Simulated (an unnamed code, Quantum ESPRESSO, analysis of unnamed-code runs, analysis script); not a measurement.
Entries from a set of simulations; values are calculated unless marked as measured. Some values are withheld and marked by numbers in brackets.

## Where V_O puts its levels in Na2MoO4 (Fd-3m) (Quantum ESPRESSO)

The cell holds 55 atoms: 16 Na, 8 Mo and 31 O. Cell: a = 9.086 Å, b = 9.086 Å, c = 9.086 Å, α = 90.0°, β = 90.0°, γ = 90.0°. It derives from Na2MoO4 (space group Fd-3m). Nearest the centre at fractional (0.387, 0.613, 0.613): O35 at 0.10 Å, Mo20 at 1.70 Å, Na10 at 2.35 Å, Na14 at 2.47 Å, Na2 at 2.52 Å, O44 at 2.77 Å, O38 at 2.78 Å, O48 at 2.92 Å. The cell carries charge +2.

| Property | Result |
| --- | --- |
| method | Quantum ESPRESSO plane-wave DFT, PBEsol, GBRV 1.5 PBEsol potentials; relaxation of all atoms of a defect supercell at fixed charge in a uniform background (and 2 further levels or steps) |
| program | Quantum ESPRESSO 7.5 and analysis script |
| settings of one run | k points one point (1/4, 1/4, 1/4), cutoff 544.228 eV, 224 bands, valence Mo: 14.0, O: 6.0, Na: 9.0 e, potential kinds Mo: us, O: us, Na: us, pp set GBRV 1.5 PBEsol, ecut scale 0.9, twin task dl-da89cbc671b40908, cell from the host's, relaxed in a run of its own |
| cost | 4 runs, 44 min in all on 2 MPI ranks of Arm Neoverse V2, shared host (the runs of this entry) |
| notes | The cell carries charge +2 in a uniform background. The program’s warnings: SCF correction compared to forces is large and negative rho. Where such a step puts a carrier into a host band, it costs more at these k-points than at the band edge (no band-filling term is applied), and its value means little; where the carrier stays bound, the too small gap or a large relaxation puts the step outside. Keep in mind: one k-point off the zone centre stands for the whole zone; PBEsol makes the gap too small and tends to spread out bound carriers. |
| gap of the host | [1] |
| level (plus 2/plus 1) | 2.28 eV above the valence top |
| level (plus 1/0) | 2.34 eV above the valence top |
| formation energy at charge plus 2, Fermi level at the valence top, the exchanged atoms from their elements | 0.59 eV |
| formation energy at charge plus 1, Fermi level at the valence top, the exchanged atoms from their elements | 2.87 eV |
| formation energy at charge 0, Fermi level at the valence top, the exchanged atoms from their elements | 5.21 eV |

**Question.** What are the withheld values?

[1] gap of the host (Na2MoO4): 4.46 eV. With Quantum ESPRESSO, V_O has (+2/+1) at 2.28 and (+1/0) at 2.34 eV above the valence top, in a gap of 4.46 eV (charges −1 to +2 were run).

[Hosts, paths, dates, database ids (printed as entryN), source tags and the programs' standing remarks are cut or masked in the printed files.]
